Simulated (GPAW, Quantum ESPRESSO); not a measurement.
# Ti L₃-edge XANES of TiS2 (P-3m1)

Aim: the Ti L₃ edge of TiS2 (P-3m1) by two routes, a Lanczos recursion (XSpectra) and a sum over empty bands (GPAW), to see which features are robust.

Method: core-hole supercells, plane-wave PAW PBE (first program; GPAW 26.7.0 follows as the second), in Quantum ESPRESSO 7.5.

The database entry behind the starting cell is an old determination (1949), so it need not match the best structure at ambient conditions.

### Step 1. The starting structure

Symmetry: P-3m1, No. 164, trigonal system. Conventional cell: a = 3.412 Å, b = 3.412 Å, c = 5.695 Å, α = 90.00°, β = 90.00°, γ = 120.00°. Ti has 6 S at 2.43 Å nearest. Nearest to S lie 3 Ti at 2.43 Å. Farther neighbours and most contacts between anions are not listed.

### Step 2. The field without a hole (Quantum ESPRESSO)

The ground state comes first: it tells whether the system has a gap, which decides how the excited electron is treated.

Input file scf.in:

```
&control
   calculation='scf', prefix='x', pseudo_dir='../pp', outdir='tmp', tprnfor=.true.
/
&system
   ibrav=0, nat=3, ntyp=2, nbnd=12
   ecutwfc=40, ecutrho=330
   occupations='smearing', smearing='mv', degauss=0.015
/
&electrons
   conv_thr=3.0e-08, electron_maxstep=120
   mixing_beta=0.5
/
ATOMIC_SPECIES
Ti3 1.0 Ti.pbe-nx-kjpaw.UPF
S 1.0 S.pbe-nl-kjpaw.UPF
CELL_PARAMETERS angstrom
  3.41200000 0.00000000 0.00000000
  -1.70600000 2.95487868 0.00000000
  0.00000000 0.00000000 5.69500000
ATOMIC_POSITIONS crystal
Ti3  0.00000000 0.00000000 0.00000000
S    0.66666667 0.33333333 0.75000000
S    0.33333333 0.66666667 0.25000000
K_POINTS automatic
9 9 5 0 0 0
```

Input file Ti.pbe-nx-kjpaw.ld1.in:

```
&input
   title='Ti', zed=22., rel=1, iswitch=3, dft='PBE',
   config='[Ar] 4s2 4p0 3d2'
/
&inputp
   file_pseudopw='Ti.pbe-nx-kjpaw.UPF', author='',
   lpaw=.true.,
   pseudotype=3,
   lloc=-1,
   rcloc=2.55,
   which_augfun='PSQ',
   rmatch_augfun_nc=.true.,
   nlcc=.true.,
   new_core_ps=.true.,
   rcore=1.3,
   tm=.true.,
   lgipaw_reconstruction=.true., use_paw_as_gipaw=.true.
/
6
4S  1  0  2.00  0.00  2.00  2.75  0.0
4S  1  0  0.00  3.00  2.00  2.75  0.0
4P  2  1  0.00  0.00  2.00  2.75  0.0
4P  2  1  0.00  3.00  2.00  2.75  0.0
3D  3  2  2.00  0.00  1.20  2.30  0.0
3D  3  2  0.00  0.30  1.20  2.30  0.0
```

Input file S.pbe-nl-kjpaw.ld1.in:

```
&input
   title='S', zed=16., rel=1, iswitch=3, dft='PBE',
   config='[Ne] 3s2 3p4 3d-1'
/
&inputp
   file_pseudopw='S.pbe-nl-kjpaw.UPF', author='',
   lpaw=.true.,
   pseudotype=3,
   lloc=2,
   which_augfun='PSQ',
   rmatch_augfun_nc=.true.,
   nlcc=.true.,
   new_core_ps=.true.,
   rcore=1.5,
   tm=.true.,
   lgipaw_reconstruction=.true., use_paw_as_gipaw=.true.
/
5
3S  1  0  2.00  0.00  1.50  1.70  0.0
3S  1  0  0.00  6.00  1.50  1.70  0.0
3P  2  1  4.00  0.00  1.50  1.70  0.0
3P  2  1  0.00  3.00  1.50  1.70  0.0
3D  3  2  0.00  1.50  1.60  1.60  0.0
```

Run with:

```console
> OMP_NUM_THREADS=1 mpirun --oversubscribe --bind-to none -np 4 pw.x -nk 4 -in scf.in > scf.out
```

What it wrote:

```text
     [... banner and references ...]
using ibrav=0 with symmetry is DISCOURAGED, use correct ibrav instead

     G-vector sticks info
     --------------------

     Using Slab Decomposition

     bravais-lattice index     =            0
     lattice parameter (alat)  =       6.4477  a.u.
     unit-cell volume          =     387.4708 (a.u.)^3
     number of atoms/cell      =            3
     number of atomic types    =            2
     number of electrons       =        16.00
     number of Kohn-Sham states=           12
     kinetic-energy cutoff     =      40.0000  Ry
     charge density cutoff     =     330.0000  Ry
     scf convergence threshold =      3.0E-08
     mixing beta               =       0.5000
     number of iterations used =            8  plain     mixing
     Exchange-correlation= SLA  PW   PBX  PBC
                           (   1   4   3   4   0   0   0)

     celldm(1)=   6.447746  celldm(2)=   0.000000  celldm(3)=   0.000000
     celldm(4)=   0.000000  celldm(5)=   0.000000  celldm(6)=   0.000000

     crystal axes: (cart. coord. in units of alat)
               a(1) = (   1.000000   0.000000   0.000000 )
               a(2) = (  -0.500000   0.866025   0.000000 )
               a(3) = (   0.000000   0.000000   1.669109 )

     reciprocal axes: (cart. coord. in units 2 pi/alat)
               b(1) = (  1.000000  0.577350 -0.000000 )
               b(2) = (  0.000000  1.154701  0.000000 )
               b(3) = (  0.000000 -0.000000  0.599122 )

     PseudoPot. #1 for Ti:     Pseudo is Projector augmented-wave + core cor, Zval =  4.0

     ../pp/S.pbe-nl-kjpaw.UPF
     Pseudo is Projector augmented-wave + core cor, Zval =  6.0
     Shape of augmentation charge: PSQ
     Using radial grid of 1151 points,  4 beta functions with:
                l(1) =   0
                l(2) =   0
                l(3) =   1
                l(4) =   1
     Q(r) pseudized with 0 coefficients

     atomic species   valence    mass     pseudopotential
     Ti3               4.00     1.00000     Ti( 1.00)
     S                 6.00     1.00000     S ( 1.00)

     12 Sym. Ops., with inversion, found

   Cartesian axes

     site n.     atom                  positions (alat units)
         1        Ti3    tau(   1) = (   0.0000000   0.0000000   0.0000000  )
         2        S      tau(   2) = (   0.5000000   0.2886751   1.2518318  )
         3        S      tau(   3) = (  -0.0000000   0.5773503   0.4172773  )

     number of k points=    50  Marzari-Vanderbilt smearing, width (Ry)=  0.0150
                       cart. coord. in units 2pi/alat
        k(    1) = (   0.0000000   0.0000000   0.0000000), wk =   0.0049383
        k(    2) = (   0.0000000   0.0000000   0.1198244), wk =   0.0098765
        k(    3) = (   0.0000000   0.0000000   0.2396488), wk =   0.0098765
        k(    4) = (   0.0000000   0.1283001   0.0000000), wk =   0.0296296
        k(    5) = (   0.0000000   0.1283001   0.1198244), wk =   0.0296296
[...]
k(   48) = (  -0.1111111   0.4490502  -0.2396488), wk =   0.0592593
        k(   49) = (  -0.2222222   0.5132002  -0.1198244), wk =   0.0592593
        k(   50) = (  -0.2222222   0.5132002  -0.2396488), wk =   0.0592593

     Dense  grid:    39285 G-vectors     FFT dimensions: (  40,  40,  64)

     Smooth grid:    13225 G-vectors     FFT dimensions: (  25,  25,  45)

     Initial potential from superposition of free atoms

     starting charge      15.9985, renormalised to      16.0000
     Starting wfcs are   17 randomized atomic wfcs
     Checking if some PAW data can be deallocated...

     per-process dynamical memory:    36.2 Mb

     Self-consistent Calculation

     iteration #  1     ecut=    40.00 Ry     beta= 0.50
     Davidson diagonalization with overlap
     ethr =  1.00E-02,  avg # of iterations =  2.0

     WARNING: integrated charge=    16.00012429, expected=    16.00000000

[...]
iteration #  9     ecut=    40.00 Ry     beta= 0.50
     Davidson diagonalization with overlap
     ethr =  5.27E-09,  avg # of iterations =  3.1

     total energy              =    -220.45603370 Ry
     estimated scf accuracy    <       0.00000037 Ry

     iteration # 10     ecut=    40.00 Ry     beta= 0.50
     Davidson diagonalization with overlap
     ethr =  2.33E-09,  avg # of iterations =  1.3

     total energy              =    -220.45603371 Ry
     estimated scf accuracy    <       0.00000007 Ry

     iteration # 11     ecut=    40.00 Ry     beta= 0.50
     Davidson diagonalization with overlap
     ethr =  4.36E-10,  avg # of iterations =  1.9

     End of self-consistent calculation

          k = 0.0000 0.0000 0.0000 (  1677 PWs)   bands (ev):

    -7.5433  -5.8893   0.8835   3.4490   3.4490   6.2166   6.3163   6.3163
     6.6965   6.6965   7.1118   9.6372

          k = 0.0000 0.0000 0.1198 (  1678 PWs)   bands (ev):

    -7.4471  -6.0627   1.2577   3.4642   3.4642   5.3809   6.2523   6.2523
     6.6912   6.6912   7.4533   9.7391

          k = 0.0000 0.0000 0.2396 (  1672 PWs)   bands (ev):

    -7.2241  -6.4025   2.1360   3.4897   3.4897   4.1161   6.1541   6.1541
     6.6809   6.6809   7.6679   9.9050

          k = 0.0000 0.1283 0.0000 (  1683 PWs)   bands (ev):

    -7.4025  -5.8556   1.0624   3.1944   3.4993   5.2401   5.7235   6.1746
     6.8410   7.2235   7.3699   9.4061

          k = 0.0000 0.1283 0.1198 (  1661 PWs)   bands (ev):

    -7.3102  -6.0146   1.3923   3.2002   3.4886   5.0742   5.6040   5.7575
     6.8493   7.2293   7.7114   9.4674

[...]
k = 0.3333 0.5774 0.0000 (  1668 PWs)   bands (ev):

[...]
k = 0.3333 0.5774 0.1198 (  1650 PWs)   bands (ev):

[...]
k = 0.3333 0.5774 0.2396 (  1653 PWs)   bands (ev):

[...]
k = 0.0000 0.1283-0.1198 (  1661 PWs)   bands (ev):

[...]
k = 0.0000 0.1283-0.2396 (  1663 PWs)   bands (ev):

[...]
k = 0.0000 0.2566-0.1198 (  1669 PWs)   bands (ev):

[...]
k = 0.0000 0.2566-0.2396 (  1658 PWs)   bands (ev):

[...]
k = 0.0000 0.3849-0.1198 (  1661 PWs)   bands (ev):

[...]
k = 0.0000 0.3849-0.2396 (  1659 PWs)   bands (ev):

[...]
k = 0.0000 0.5132-0.1198 (  1646 PWs)   bands (ev):

[...]
k = 0.0000 0.5132-0.2396 (  1657 PWs)   bands (ev):

[...]
k =-0.1111 0.3208-0.1198 (  1663 PWs)   bands (ev):

[...]
k =-0.1111 0.3208-0.2396 (  1662 PWs)   bands (ev):

[...]
k =-0.1111 0.4491-0.1198 (  1648 PWs)   bands (ev):

[...]
k =-0.1111 0.4491-0.2396 (  1647 PWs)   bands (ev):

    -5.9453  -5.8872   1.4148   1.9073   3.4086   3.6654   4.2393   4.4765
     6.7827   7.6618   7.9868   9.3720

          k =-0.2222 0.5132-0.1198 (  1645 PWs)   bands (ev):

    -5.7870  -5.7038   1.5526   2.0782   2.8835   3.4025   3.7355   4.0344
     7.2799   7.7052   7.9399   9.1787

          k =-0.2222 0.5132-0.2396 (  1651 PWs)   bands (ev):

    -5.7736  -5.7094   1.4968   1.8457   3.0132   3.2963   3.9702   4.2160
     7.1528   7.6365   7.8811   9.3418

     the Fermi energy is     6.2393 ev

!    total energy              =    -220.45603372 Ry
     total all-electron energy =     -3304.690619 Ry
     estimated scf accuracy    <          1.6E-09 Ry
     smearing contrib. (-TS)   =      -0.00036860 Ry
     internal energy E=F+TS    =    -220.45566512 Ry

     The total energy is F=E-TS. E is the sum of the following terms:
     one-electron contribution =       7.54525584 Ry
     hartree contribution      =       5.87896726 Ry
     xc contribution           =     -30.68975540 Ry
     ewald contribution        =     -47.09542176 Ry
     one-center paw contrib.   =    -156.09471105 Ry

     convergence has been achieved in  11 iterations

     Forces acting on atoms (cartesian axes, Ry/au):

     atom    1 type  1   force =     0.00000000    0.00000000    0.00000000
     atom    2 type  2   force =    -0.00000000   -0.00000000    0.00116861
     atom    3 type  2   force =    -0.00000000   -0.00000000   -0.00116861

     Total force =     0.001653     Total SCF correction =     0.000015

     XML data file, charge density, pseudopotentials, collected wavefunctions

=------------------------------------------------------------------------------=
   JOB DONE.
=------------------------------------------------------------------------------=
```

Elapsed: 6.5 s, on 4 MPI ranks of Intel Xeon Platinum 8375C at 2.90GHz (Ice Lake), shared host; peak memory 0.1 GiB; 25 s of CPU time.

Absorbing atoms carry a label of their own (element plus a letter or digit), as the spectrum program needs them as separate species.

The mesh shows no gap, so the system is treated as a metal and the core electron is put at the Fermi level (neutral cell).

### Step 3. Spectrum without a core hole, Ti atom 1 (Quantum ESPRESSO)

Without a hole the spectrum is the empty density of states of the right symmetry on the absorber, weighted by matrix elements. It needs only the small cell and serves as the baseline.

The absorber has 6 S at 2.43 Å (octahedral, site symmetry -3m).

Input file xspectra.in:

```
&input_xspectra
   calculation='xanes_dipole', edge='L3'
   prefix='x', outdir='tmp', xiabs=1, xe0=6.2393
   xonly_plot=.false., x_save_file='xanes.sav'
   xniter=3000, xcheck_conv=20, xerror=0.005
   xcoordcrys=.false., xepsilon(1)=1, xepsilon(2)=0, xepsilon(3)=0
/
&plot
   xnepoint=413, xemin=-10, xemax=45, terminator=.true., cut_occ_states=.true.
   xgamma=0.4
/
&pseudos
   filecore='../Ti.wfc'
/
&cut_occ
   cut_desmooth=0.1, cut_stepl=0.05, cut_stepu=0.05, cut_ierror=1e-5
/
10 10 5 0 0 0
```

Run with:

```console
> OMP_NUM_THREADS=1 mpirun --oversubscribe --bind-to none -np 4 xspectra.x -nk 4 -in xspectra.in > xspectra.out
```

What it wrote:

```text
     [... banner and references ...]
Reading input_file

     calculation: xanes_dipole

     xepsilon  [cartesian coordinates]:   1.000000   0.000000   0.000000

     xonly_plot: FALSE
        => complete calculation: Lanczos + spectrum plot

     filecore (core-wavefunction file): ../Ti.wfc

     main plot parameters:
        cut_occ_states: TRUE
        gamma_mode:  constant
        -> using xgamma [eV]:  0.40
        xemin [eV]: -10.00
        xemax [eV]:  45.00
        xnepoint:  413
        xe0 [eV]:   6.239300 (energy zero read in input file)

[...]
Results of STEP 1 successfully written in x_save_file
     x_save_file name:
     ->  xanes.sav
     x_save_file version:  2

     ... End STEP 1 ...

     ... Begin STEP 2 ...

     The spectrum is calculated using the following parameters:
        xe0 [eV]:    6.2393
        the occupied states are elimintate from the spectrum
        xemin [eV]: -10.00
        xemax [eV]:  45.00
        xnepoint:  413
        constant broadening parameter [eV]:    0.400
        Core level energy [eV]:  -453.8
         (from electron binding energy of neutral atoms in X-ray data booklet)

     Cross-section successfully written in xanes.dat

     ... End STEP 2 ...

                                END JOB XSpectra
```

It took 2 min on 4 MPI ranks; peak memory 0.11 GiB.

The Ti L₃ spectrum, Ti atom 1, no core hole (energy from the energy zero of the input (xe0, at the border of filled and empty states); intensity scaled to a mean of 1 over the first 20 eV; the points at xe0, where the cut of filled states can leave a spike, are interpolated; polarised curves are means over the symmetry-equivalent atoms):

```
E (eV)  isotropic  ε ⊥ c  ε ∥ c
  -2.0       0.15   0.15   0.16
  -1.5       0.21   0.21   0.22
  -1.0       0.32   0.31   0.33
  -0.5       0.55   0.53   0.58
   0.0       1.39   1.33   1.51
   0.5       2.56   2.46   2.76
   1.0       3.52   3.60   3.36
   1.5       5.15   5.64   4.16
   2.0       3.71   3.70   3.71
   2.5       2.41   2.32   2.58
   3.0       3.47   3.29   3.83
   3.5       3.51   3.38   3.76
   4.0       2.14   2.07   2.26
   4.5       0.89   0.87   0.94
   5.0       0.46   0.45   0.48
   5.5       0.31   0.30   0.31
   6.0       0.26   0.26   0.25
   6.5       0.27   0.28   0.25
   7.0       0.34   0.36   0.29
   7.5       0.40   0.42   0.35
   8.0       0.51   0.54   0.45
   8.5       0.57   0.60   0.52
   9.0       0.65   0.69   0.58
   9.5       0.77   0.80   0.71
  10.0       0.64   0.64   0.64
  10.5       0.58   0.56   0.63
  11.0       0.54   0.51   0.60
  11.5       0.55   0.54   0.57
  12.0       0.58   0.57   0.59
  12.5       0.46   0.46   0.46
  13.0       0.39   0.41   0.37
  13.5       0.36   0.37   0.33
  14.0       0.30   0.30   0.28
  14.5       0.28   0.28   0.27
  15.0       0.27   0.27   0.26
  15.5       0.25   0.26   0.24
  16.0       0.27   0.27   0.28
  16.5       0.26   0.25   0.27
  17.0       0.24   0.24   0.26
  17.5       0.23   0.22   0.25
  18.0       0.24   0.24   0.25
  18.5       0.24   0.25   0.22
  19.0       0.23   0.24   0.21
  19.5       0.25   0.25   0.26
  20.0       0.24   0.23   0.25
  20.5       0.26   0.25   0.28
  21.0       0.29   0.28   0.31
  21.5       0.30   0.29   0.32
  22.0       0.28   0.27   0.30
  22.5       0.29   0.28   0.30
  23.0       0.31   0.32   0.30
  23.5       0.29   0.30   0.25
  24.0       0.24   0.25   0.21
  24.5       0.21   0.22   0.21
  25.0       0.23   0.22   0.24
  25.5       0.23   0.23   0.24
  26.0       0.23   0.23   0.23
  26.5       0.23   0.23   0.23
  27.0       0.24   0.24   0.24
  27.5       0.24   0.24   0.24
  28.0       0.25   0.25   0.24
  28.5       0.25   0.26   0.22
  29.0       0.24   0.24   0.22
  29.5       0.20   0.20   0.20
  30.0       0.20   0.19   0.21
  30.5       0.18   0.17   0.20
  31.0       0.17   0.16   0.18
  31.5       0.16   0.16   0.18
  32.0       0.15   0.15   0.17
```

Main maxima below 30 eV (height): 1.6 eV (5.24), 3.2 eV (3.74) and 9.5 eV (0.77). At an L edge the dipole rule selects empty d (and weakly s) states on the absorber, and the strong line at the onset measures the empty part of its d band. 2p–3d multiplets, which reshape such L edges, aren't in a one-electron spectrum.

### Step 4. Another broadening

The final state's lifetime shortens with energy, so measured features broaden above the edge; the saved Lanczos coefficients are redrawn with a width that grows.

Input file xspectra_plot.in:

```
&input_xspectra
   calculation='xanes_dipole', edge='L3'
   prefix='x', outdir='tmp', xiabs=1, xe0=6.2393
   xonly_plot=.true., x_save_file='xanes.sav'
   xniter=3000, xcheck_conv=20, xerror=0.005
   xcoordcrys=.false., xepsilon(1)=1, xepsilon(2)=0, xepsilon(3)=0
/
&plot
   xnepoint=413, xemin=-10, xemax=45, terminator=.true., cut_occ_states=.true.
   gamma_mode='variable', gamma_energy(1)=4, gamma_energy(2)=25, gamma_value(1)=0.3, gamma_value(2)=2.5
/
&pseudos
   filecore='../Ti.wfc'
/
&cut_occ
   cut_desmooth=0.1, cut_stepl=0.05, cut_stepu=0.05, cut_ierror=1e-5
/
10 10 5 0 0 0
```

Run with:

```console
> OMP_NUM_THREADS=1 xspectra.x -in xspectra_plot.in > xspectra_plot.out
```

What it wrote:

```text
     [... banner and references ...]
Reading input_file
     -------------------------------------------------------------------------

     calculation: xanes_dipole

     xonly_plot: TRUE
        => only the spectrum plot

     main plot parameters:
        cut_occ_states: TRUE
        gamma_mode:  variable
        -> first, constant up to point ( 4.00, 0.30) [eV]
        -> then, linear up to point (25.00, 2.50) [eV]
        -> finally, constant up to xemax
        xemin [eV]: -10.00
        xemax [eV]:  45.00
        xnepoint:  413
[...]
xemin [eV]: -10.00
        xemax [eV]:  45.00
        xnepoint:  413
        energy-dependent broadening parameter:
         -> first, constant up to point ( 4.00, 0.30) [eV]
         -> then, linear up to point (25.00, 2.50) [eV]
         -> finally, constant up to xemax
        Core level energy [eV]:  -453.8
         (from electron binding energy of neutral atoms in X-ray data booklet)

     Cross-section successfully written in xanes.dat

     -------------------------------------------------------------------------
                                END JOB XSpectra
     -------------------------------------------------------------------------
[key lines of the parts left out:]
Fermi level [eV]:   6.5893
```

Elapsed: 37 s, on 1 MPI rank; peak memory 0.13 GiB.

With a Lorentzian half width 0.3 eV up to 4 eV, rising linearly to 2.5 eV at 25 eV, the maxima are 1.6 eV (5.79), 3.2 eV (3.96) and 9.5 eV (0.63).

### Step 5. Reference energy of the supercell (Quantum ESPRESSO)

The photon energy needs a difference of total energies, so the cell and mesh of the coming hole run are first run without a hole.

Input file scf.in:

```
&control
   calculation='scf', prefix='x', pseudo_dir='../pp', outdir='tmp', tprnfor=.true.
/
&system
   ibrav=0, nat=9, ntyp=2, nbnd=29
   ecutwfc=40, ecutrho=330
   occupations='smearing', smearing='mv', degauss=0.015
/
&electrons
   conv_thr=9.0e-08, electron_maxstep=120
   mixing_beta=0.5
/
ATOMIC_SPECIES
Ti 1.0 Ti.pbe-nx-kjpaw.UPF
S 1.0 S.pbe-nl-kjpaw.UPF
CELL_PARAMETERS angstrom
  0.00000000 -5.90975736 0.00000000
  5.11800000 -2.95487868 0.00000000
  -1.70600000 2.95487868 5.69500000
ATOMIC_POSITIONS crystal
Ti   0.00000000 0.00000000 0.00000000
Ti   0.33333333 0.33333333 0.00000000
Ti   0.66666667 0.66666667 0.00000000
S    0.91666667 0.58333333 0.75000000
S    0.25000000 0.91666667 0.75000000
S    0.58333333 0.25000000 0.75000000
S    0.75000000 0.08333333 0.25000000
S    0.08333333 0.41666667 0.25000000
S    0.41666667 0.75000000 0.25000000
K_POINTS automatic
5 5 5 0 0 0
```

Run with:

```console
> OMP_NUM_THREADS=1 mpirun --oversubscribe --bind-to none -np 4 pw.x -nk 4 -in scf.in > scf.out
```

What it wrote:

```text
     [... banner and references ...]
[banner, memory and clock lines left out]
Found identity + (  0.3333  0.3333  0.0000) symmetry
     This is a supercell, fractional translations are disabled
     using ibrav=0 with symmetry is DISCOURAGED, use correct ibrav instead

     G-vector sticks info

     bravais-lattice index     =            0
     lattice parameter (alat)  =      11.1678  a.u.
     unit-cell volume          =    1162.4125 (a.u.)^3
[...]
atom    1 type  1   force =     0.00000000    0.00000000    0.00000000
     atom    2 type  1   force =     0.00000000    0.00000000    0.00000039
     atom    3 type  1   force =     0.00000000    0.00000000   -0.00000039
[...]
atom    8 type  2   force =     0.00000355   -0.00000230   -0.00107011
     atom    9 type  2   force =    -0.00000376   -0.00000193   -0.00107011

     Total force =     0.002621     Total SCF correction =     0.000111

     XML data file, charge density, pseudopotentials, collected wavefunctions
[key lines of the parts left out:]
!    total energy              =    -661.36838688 Ry
the Fermi energy is     6.2425 ev
convergence has been achieved in  15 iterations
```

The job ended after 43 s (4 MPI ranks; peak memory 0.23 GiB).

Reference energy: -134887.823 eV with the cores included.

(Continued in part 2 of 4.)

[Banner, clock and machine lines of the logs are left out without a mark of their own.]

[Logs are printed without paths, hosts, clocks, repeated set-up lines and the standing remarks that a program may print on its own settings, such as how far it seeks lower states.]

[Hosts, paths, dates, database ids (printed as entryN), source tags and the programs' standing remarks are cut or masked in the printed files.]

[Lists of maxima count a maximum above −3 eV only where it reaches 4 % of the highest in the window and stands out from its surroundings by 2 % of it (1.5 % where it reaches 55 %); shoulders and weaker maxima are passed over, and of the rest the first, up to two pre-edge ones and the few strongest are named.]
